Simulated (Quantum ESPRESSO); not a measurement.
# TlCl: valence-band photoemission, part 2 of 20

Aim: the valence spectrum of TlCl from He I to hard X-rays, and which orbitals make each feature.

Quantum ESPRESSO 7.5; DFT, PBE, plane waves, ultrasoft GBRV pseudopotentials, scalar-relativistic (the session's first sound run).

So far. Step 2 (The base run: self-consistent run): At this level the gap is 2.08 eV on the k-mesh of the self-consistent run, which can miss the band edges.

The database entry behind the starting cell differs from later determinations by our own check (0.1 to 0.3 % short, probably kX units), so it need not match the best structure at ambient conditions.

**3. The base run: levels for the DOS**

The levels for the density of states are solved on the fixed potential, without another SCF cycle.

nscf.in reads:

```
&control
  calculation = 'nscf'
  prefix = 'pes'
  outdir = './tmp'
  pseudo_dir = './pp'
  verbosity = 'high'
/
&system
  ibrav = 0
  nat = 2
  ntyp = 2
  ecutwfc = 40.0
  ecutrho = 200.0
  occupations = 'smearing'
  nbnd = 18
  smearing = 'fd'
  degauss = 0.00147
/
&electrons
  conv_thr = 1.2e-08
  mixing_beta = 0.5
  electron_maxstep = 120
  diago_full_acc = .true.
/
ATOMIC_SPECIES
Tl 204.3800 tl_pbe_v1.2.uspp.F.UPF
Cl 35.4500 cl_pbe_v1.4.uspp.F.UPF
CELL_PARAMETERS angstrom
 3.834000000 0.000000000 0.000000000
 0.000000000 3.834000000 0.000000000
 0.000000000 0.000000000 3.834000000
ATOMIC_POSITIONS crystal
Tl 0.000000000 0.000000000 0.000000000
Cl 0.500000000 0.500000000 0.500000000
K_POINTS automatic
12 12 12 0 0 0
```

On the command line:

```console
> OMP_NUM_THREADS=1 mpirun -n 4 pw.x -nk 4 -in nscf.in > nscf.out
```

Output:

```text
[banner, memory and clock lines left out]
Program PWSCF v.7.5 starts

          URL

     Atomic positions and unit cell read from directory:
     ./tmp/pes.save/

     Message from routine setup:
     using ibrav=0 with symmetry is DISCOURAGED, use correct ibrav instead

     G-vector sticks info

     bravais-lattice index     =            0
     lattice parameter (alat)  =       7.2452  a.u.
     unit-cell volume          =     380.3233 (a.u.)^3
     number of atoms/cell      =            2
     number of atomic types    =            2
     number of electrons       =        20.00
     number of Kohn-Sham states=           18
     kinetic-energy cutoff     =      40.0000  Ry
     charge density cutoff     =     200.0000  Ry
     Exchange-correlation=  SLA  PW   PBX  PBC
                           (   1   4   3   4   0   0   0)

     celldm(1)=   7.245210  celldm(2)=   0.000000  celldm(3)=   0.000000
     celldm(4)=   0.000000  celldm(5)=   0.000000  celldm(6)=   0.000000

     crystal axes: (cart. coord. in units of alat)
               a(1) = (   1.000000   0.000000   0.000000 )
               a(2) = (   0.000000   1.000000   0.000000 )
               a(3) = (   0.000000   0.000000   1.000000 )

     reciprocal axes: (cart. coord. in units 2 pi/alat)
               b(1) = (  1.000000  0.000000  0.000000 )
               b(2) = (  0.000000  1.000000  0.000000 )
               b(3) = (  0.000000  0.000000  1.000000 )

     PseudoPot. # 1 for Tl read from file:
     ./pp/tl_pbe_v1.2.uspp.F.UPF
     Pseudo is Ultrasoft + core correction, Zval = 13.0
     Generated by new atomic code, or converted to UPF format
     Using radial grid of  899 points,  6 beta functions with:
                l(1) =   0
                l(2) =   0
                l(3) =   1
                l(4) =   1
                l(5) =   2
                l(6) =   2
     Q(r) pseudized with  6 coefficients,  rinner =    1.100   1.100   1.100
                                                       1.100   1.100

     PseudoPot. # 2 for Cl read from file:
     ./pp/cl_pbe_v1.4.uspp.F.UPF
     Pseudo is Ultrasoft + core correction, Zval =  7.0
     Generated by new atomic code, or converted to UPF format
     Using radial grid of  909 points,  6 beta functions with:
                l(1) =   0
                l(2) =   0
                l(3) =   1
                l(4) =   1
                l(5) =   2
                l(6) =   2
     Q(r) pseudized with  8 coefficients,  rinner =    1.300   1.300   1.300
                                                       1.300   1.300

     atomic species   valence    mass     pseudopotential
     Tl               13.00   204.38000     Tl( 1.00)
     Cl                7.00    35.45000     Cl( 1.00)

     48 Sym. Ops., with inversion, found

                                    s                        frac. trans.

      isym =  1     identity

 cryst.   s( 1) = (     1          0          0      )
                  (     0          1          0      )
                  (     0          0          1      )

 cart.    s( 1) = (  1.0000000  0.0000000  0.0000000 )
                  (  0.0000000  1.0000000  0.0000000 )
                  (  0.0000000  0.0000000  1.0000000 )

      isym =  2     180 deg rotation - cart. axis [0,0,1]

 cryst.   s( 2) = (    -1          0          0      )
                  (     0         -1          0      )
                  (     0          0          1      )

 cart.    s( 2) = ( -1.0000000  0.0000000  0.0000000 )
                  (  0.0000000 -1.0000000  0.0000000 )
                  (  0.0000000  0.0000000  1.0000000 )

      isym =  3     180 deg rotation - cart. axis [0,1,0]

 cryst.   s( 3) = (    -1          0          0      )
                  (     0          1          0      )
                  (     0          0         -1      )

 cart.    s( 3) = ( -1.0000000  0.0000000  0.0000000 )
                  (  0.0000000  1.0000000  0.0000000 )
                  (  0.0000000  0.0000000 -1.0000000 )

      isym =  4     180 deg rotation - cart. axis [1,0,0]

 cryst.   s( 4) = (     1          0          0      )
                  (     0         -1          0      )
                  (     0          0         -1      )

 cart.    s( 4) = (  1.0000000  0.0000000  0.0000000 )
                  (  0.0000000 -1.0000000  0.0000000 )
                  (  0.0000000  0.0000000 -1.0000000 )

      isym =  5     180 deg rotation - cart. axis [1,1,0]

 cryst.   s( 5) = (     0          1          0      )
[...]
cart.    s( 5) = (  0.0000000  1.0000000  0.0000000 )
[...]
isym =  6     180 deg rotation - cart. axis [1,-1,0]

 cryst.   s( 6) = (     0         -1          0      )
[...]
cart.    s( 6) = (  0.0000000 -1.0000000  0.0000000 )
[...]
isym =  7      90 deg rotation - cart. axis [0,0,-1]

 cryst.   s( 7) = (     0         -1          0      )
[...]
cart.    s( 7) = (  0.0000000  1.0000000  0.0000000 )
[...]
isym =  8      90 deg rotation - cart. axis [0,0,1]

 cryst.   s( 8) = (     0          1          0      )
[...]
cart.    s( 8) = (  0.0000000 -1.0000000  0.0000000 )
[...]
isym =  9     180 deg rotation - cart. axis [1,0,1]

 cryst.   s( 9) = (     0          0          1      )
[...]
cart.    s( 9) = (  0.0000000  0.0000000  1.0000000 )
[...]
isym = 10     180 deg rotation - cart. axis [-1,0,1]

 cryst.   s(10) = (     0          0         -1      )
[...]
cart.    s(10) = (  0.0000000  0.0000000 -1.0000000 )
[...]
isym = 11      90 deg rotation - cart. axis [0,1,0]

 cryst.   s(11) = (     0          0         -1      )
[...]
cart.    s(11) = (  0.0000000  0.0000000  1.0000000 )
[...]
isym = 12      90 deg rotation - cart. axis [0,-1,0]

 cryst.   s(12) = (     0          0          1      )
[...]
cart.    s(12) = (  0.0000000  0.0000000 -1.0000000 )
[...]
isym = 13     180 deg rotation - cart. axis [0,1,1]

 cryst.   s(13) = (    -1          0          0      )
[...]
cart.    s(13) = ( -1.0000000  0.0000000  0.0000000 )
[...]
isym = 14     180 deg rotation - cart. axis [0,1,-1]

 cryst.   s(14) = (    -1          0          0      )
[...]
cart.    s(14) = ( -1.0000000  0.0000000  0.0000000 )
[...]
isym = 15      90 deg rotation - cart. axis [-1,0,0]

[...]
ethr =  6.00E-11,  avg # of iterations = 63.8

     End of band structure calculation

          k = 0.0000 0.0000 0.0000 (  1647 PWs)   bands (ev):

    -8.3992  -4.5560  -4.5560  -4.3111  -4.3111  -4.3111   0.8200   3.8548
     3.8548   3.8548  13.1970  13.1970  13.1984  13.1984  13.1984  17.9023
    19.3048  19.3048

     occupation numbers
     1.0000   1.0000   1.0000   1.0000   1.0000   1.0000   1.0000   1.0000
     1.0000   1.0000   0.0000   0.0000   0.0000   0.0000   0.0000   0.0000
     0.0000   0.0000

          k = 0.0000 0.0000 0.0833 (  1643 PWs)   bands (ev):

    -8.3833  -4.5547  -4.5443  -4.3166  -4.3166  -4.3107   0.7545   3.8818
     3.8818   3.9116  12.2053  13.1127  13.1127  13.2387  13.9873  18.3083
    19.2449  19.2449

     occupation numbers
     1.0000   1.0000   1.0000   1.0000   1.0000   1.0000   1.0000   1.0000
     1.0000   1.0000   0.0000   0.0000   0.0000   0.0000   0.0000   0.0000
     0.0000   0.0000

          k = 0.0000 0.0000 0.1667 (  1631 PWs)   bands (ev):

    -8.3394  -4.5520  -4.5118  -4.3315  -4.3315  -4.3091   0.5807   3.9568
     3.9568   4.0816  11.0263  12.8784  12.8784  13.3611  14.8098  19.1894
    19.2150  19.2150

     occupation numbers
     1.0000   1.0000   1.0000   1.0000   1.0000   1.0000   1.0000   1.0000
     1.0000   1.0000   0.0000   0.0000   0.0000   0.0000   0.0000   0.0000
     0.0000   0.0000

          k = 0.0000 0.0000 0.2500 (  1639 PWs)   bands (ev):

    -8.2777  -4.5488  -4.4691  -4.3519  -4.3519  -4.3075   0.3544   4.0627
     4.0627   4.3617   9.8213  12.5603  12.5603  13.5543  15.8267  18.5840
    19.2852  19.3827

     occupation numbers
     1.0000   1.0000   1.0000   1.0000   1.0000   1.0000   1.0000   1.0000
     1.0000   1.0000   0.0000   0.0000   0.0000   0.0000   0.0000   0.0000
     0.0000   0.0000

          k = 0.0000 0.0000 0.3333 (  1630 PWs)   bands (ev):

[...]
19.2749  19.7841

     occupation numbers
[...]
0.0000   0.0000

          k = 0.0000 0.0000 0.4167 (  1630 PWs)   bands (ev):

[...]
19.2672  20.3950

     occupation numbers
[...]
0.0000   0.0000

          k = 0.0000 0.0000-0.5000 (  1622 PWs)   bands (ev):

[...]
19.2901  20.3992

     occupation numbers
[...]
0.0000   0.0000

          k = 0.0000 0.0833 0.0833 (  1637 PWs)   bands (ev):

[...]
occupation numbers
[...]
k = 0.0000 0.0833 0.1667 (  1626 PWs)   bands (ev):

[...]
occupation numbers
[...]
k = 0.0000 0.0833 0.2500 (  1627 PWs)   bands (ev):

[...]
occupation numbers
[...]
k = 0.0000 0.0833 0.3333 (  1632 PWs)   bands (ev):

[...]
occupation numbers
[...]
k = 0.0000 0.0833 0.4167 (  1630 PWs)   bands (ev):

[...]
occupation numbers
[...]
k = 0.0000 0.0833-0.5000 (  1626 PWs)   bands (ev):

[...]
occupation numbers
[...]
k = 0.0000 0.1667 0.1667 (  1638 PWs)   bands (ev):

[...]
occupation numbers
[...]
k = 0.0000 0.1667 0.2500 (  1621 PWs)   bands (ev):

[...]
occupation numbers
[...]
k = 0.0000 0.1667 0.3333 (  1627 PWs)   bands (ev):

[...]
occupation numbers
[...]
k = 0.0000 0.1667 0.4167 (  1621 PWs)   bands (ev):

[...]
k = 0.0000 0.1667-0.5000 (  1622 PWs)   bands (ev):

[...]
k = 0.0000 0.2500 0.2500 (  1628 PWs)   bands (ev):

[...]
k = 0.0000 0.2500-0.5000 (  1624 PWs)   bands (ev):

[...]
k = 0.0000 0.3333-0.5000 (  1622 PWs)   bands (ev):

[...]
k = 0.0000 0.4167-0.5000 (  1624 PWs)   bands (ev):

[...]
k = 0.0000-0.5000-0.5000 (  1628 PWs)   bands (ev):

[...]
k = 0.0833 0.0833-0.5000 (  1626 PWs)   bands (ev):

[...]
k = 0.0833 0.1667-0.5000 (  1624 PWs)   bands (ev):

[...]
k = 0.0833 0.2500-0.5000 (  1622 PWs)   bands (ev):

[...]
k = 0.0833 0.3333-0.5000 (  1620 PWs)   bands (ev):

[...]
k = 0.0833 0.4167-0.5000 (  1632 PWs)   bands (ev):

[...]
k = 0.0833-0.5000-0.5000 (  1640 PWs)   bands (ev):

[...]
k = 0.1667 0.1667-0.5000 (  1622 PWs)   bands (ev):

[...]
k = 0.1667 0.2500-0.5000 (  1626 PWs)   bands (ev):

[...]
k = 0.1667 0.3333-0.5000 (  1626 PWs)   bands (ev):

[...]
k = 0.1667 0.4167-0.5000 (  1630 PWs)   bands (ev):

[...]
k = 0.1667-0.5000-0.5000 (  1616 PWs)   bands (ev):

[...]
k = 0.2500 0.2500 0.4167 (  1623 PWs)   bands (ev):

[...]
k = 0.2500 0.2500-0.5000 (  1622 PWs)   bands (ev):

[...]
k = 0.2500 0.3333 0.3333 (  1627 PWs)   bands (ev):

[...]
k = 0.2500 0.3333 0.4167 (  1634 PWs)   bands (ev):

[...]
k = 0.2500 0.3333-0.5000 (  1626 PWs)   bands (ev):

[...]
k = 0.2500 0.4167 0.4167 (  1623 PWs)   bands (ev):

[...]
k = 0.2500 0.4167-0.5000 (  1628 PWs)   bands (ev):

[...]
k = 0.2500-0.5000-0.5000 (  1624 PWs)   bands (ev):

[...]
k = 0.3333 0.3333 0.3333 (  1628 PWs)   bands (ev):

[...]
k = 0.3333 0.3333 0.4167 (  1618 PWs)   bands (ev):

[...]
k = 0.3333 0.3333-0.5000 (  1626 PWs)   bands (ev):

[...]
occupation numbers
[...]
k = 0.3333 0.4167 0.4167 (  1625 PWs)   bands (ev):

[...]
occupation numbers
[...]
k = 0.3333 0.4167-0.5000 (  1618 PWs)   bands (ev):

[...]
occupation numbers
[...]
k = 0.3333-0.5000-0.5000 (  1620 PWs)   bands (ev):

[...]
occupation numbers
[...]
k = 0.4167 0.4167 0.4167 (  1622 PWs)   bands (ev):

[...]
22.0200  22.0200

     occupation numbers
[...]
0.0000   0.0000

          k = 0.4167 0.4167-0.5000 (  1618 PWs)   bands (ev):

[...]
21.8443  22.2099

     occupation numbers
[...]
0.0000   0.0000

          k = 0.4167-0.5000-0.5000 (  1612 PWs)   bands (ev):

    -7.8613  -4.4844  -4.4844  -4.4812  -4.2555  -4.2411   3.0900   3.2846
     3.2846   3.4233   8.0745   8.0745   8.2236  17.7140  18.1337  18.1337
    21.8235  22.0018

     occupation numbers
     1.0000   1.0000   1.0000   1.0000   1.0000   1.0000   1.0000   1.0000
     1.0000   1.0000   0.0000   0.0000   0.0000   0.0000   0.0000   0.0000
     0.0000   0.0000

          k =-0.5000-0.5000-0.5000 (  1640 PWs)   bands (ev):

    -7.8475  -4.4931  -4.4931  -4.4931  -4.2411  -4.2411   3.2156   3.3679
     3.3679   3.3679   7.9200   7.9200   7.9200  18.2359  18.2359  18.2359
    21.8513  21.8513

     occupation numbers
     1.0000   1.0000   1.0000   1.0000   1.0000   1.0000   1.0000   1.0000
     1.0000   1.0000   0.0000   0.0000   0.0000   0.0000   0.0000   0.0000
     0.0000   0.0000

     the Fermi energy is     6.9054 ev
     (compare with:     7.0176 eV, computed in scf)

     XML data file, pseudopotentials, collected wavefunctions

                                        0.00s GPU  (    1403 calls)
```

It took 12 s on 4 MPI ranks of Arm Neoverse V1, shared host.

Numbers from this step:

```
Fermi energy : 6.905 eV
```

(Part 2 of 20 ends here.)

[Logs are printed without paths, hosts, clocks, repeated set-up lines and the standing remarks that a program may print on its own settings, such as how far it seeks lower states.]

[Hosts, paths, dates, database ids (printed as entryN), source tags and the programs' standing remarks are cut or masked in the printed files.]

[Maps of the electrostatic potential energy from the unnamed code leave out the sawtooth potential of an applied field or a dipole correction, so their vacuum need not be flat; work functions include it.]

[Peak lists hold at most the 14 tallest peaks of each spectrum; further lines can be left out.]
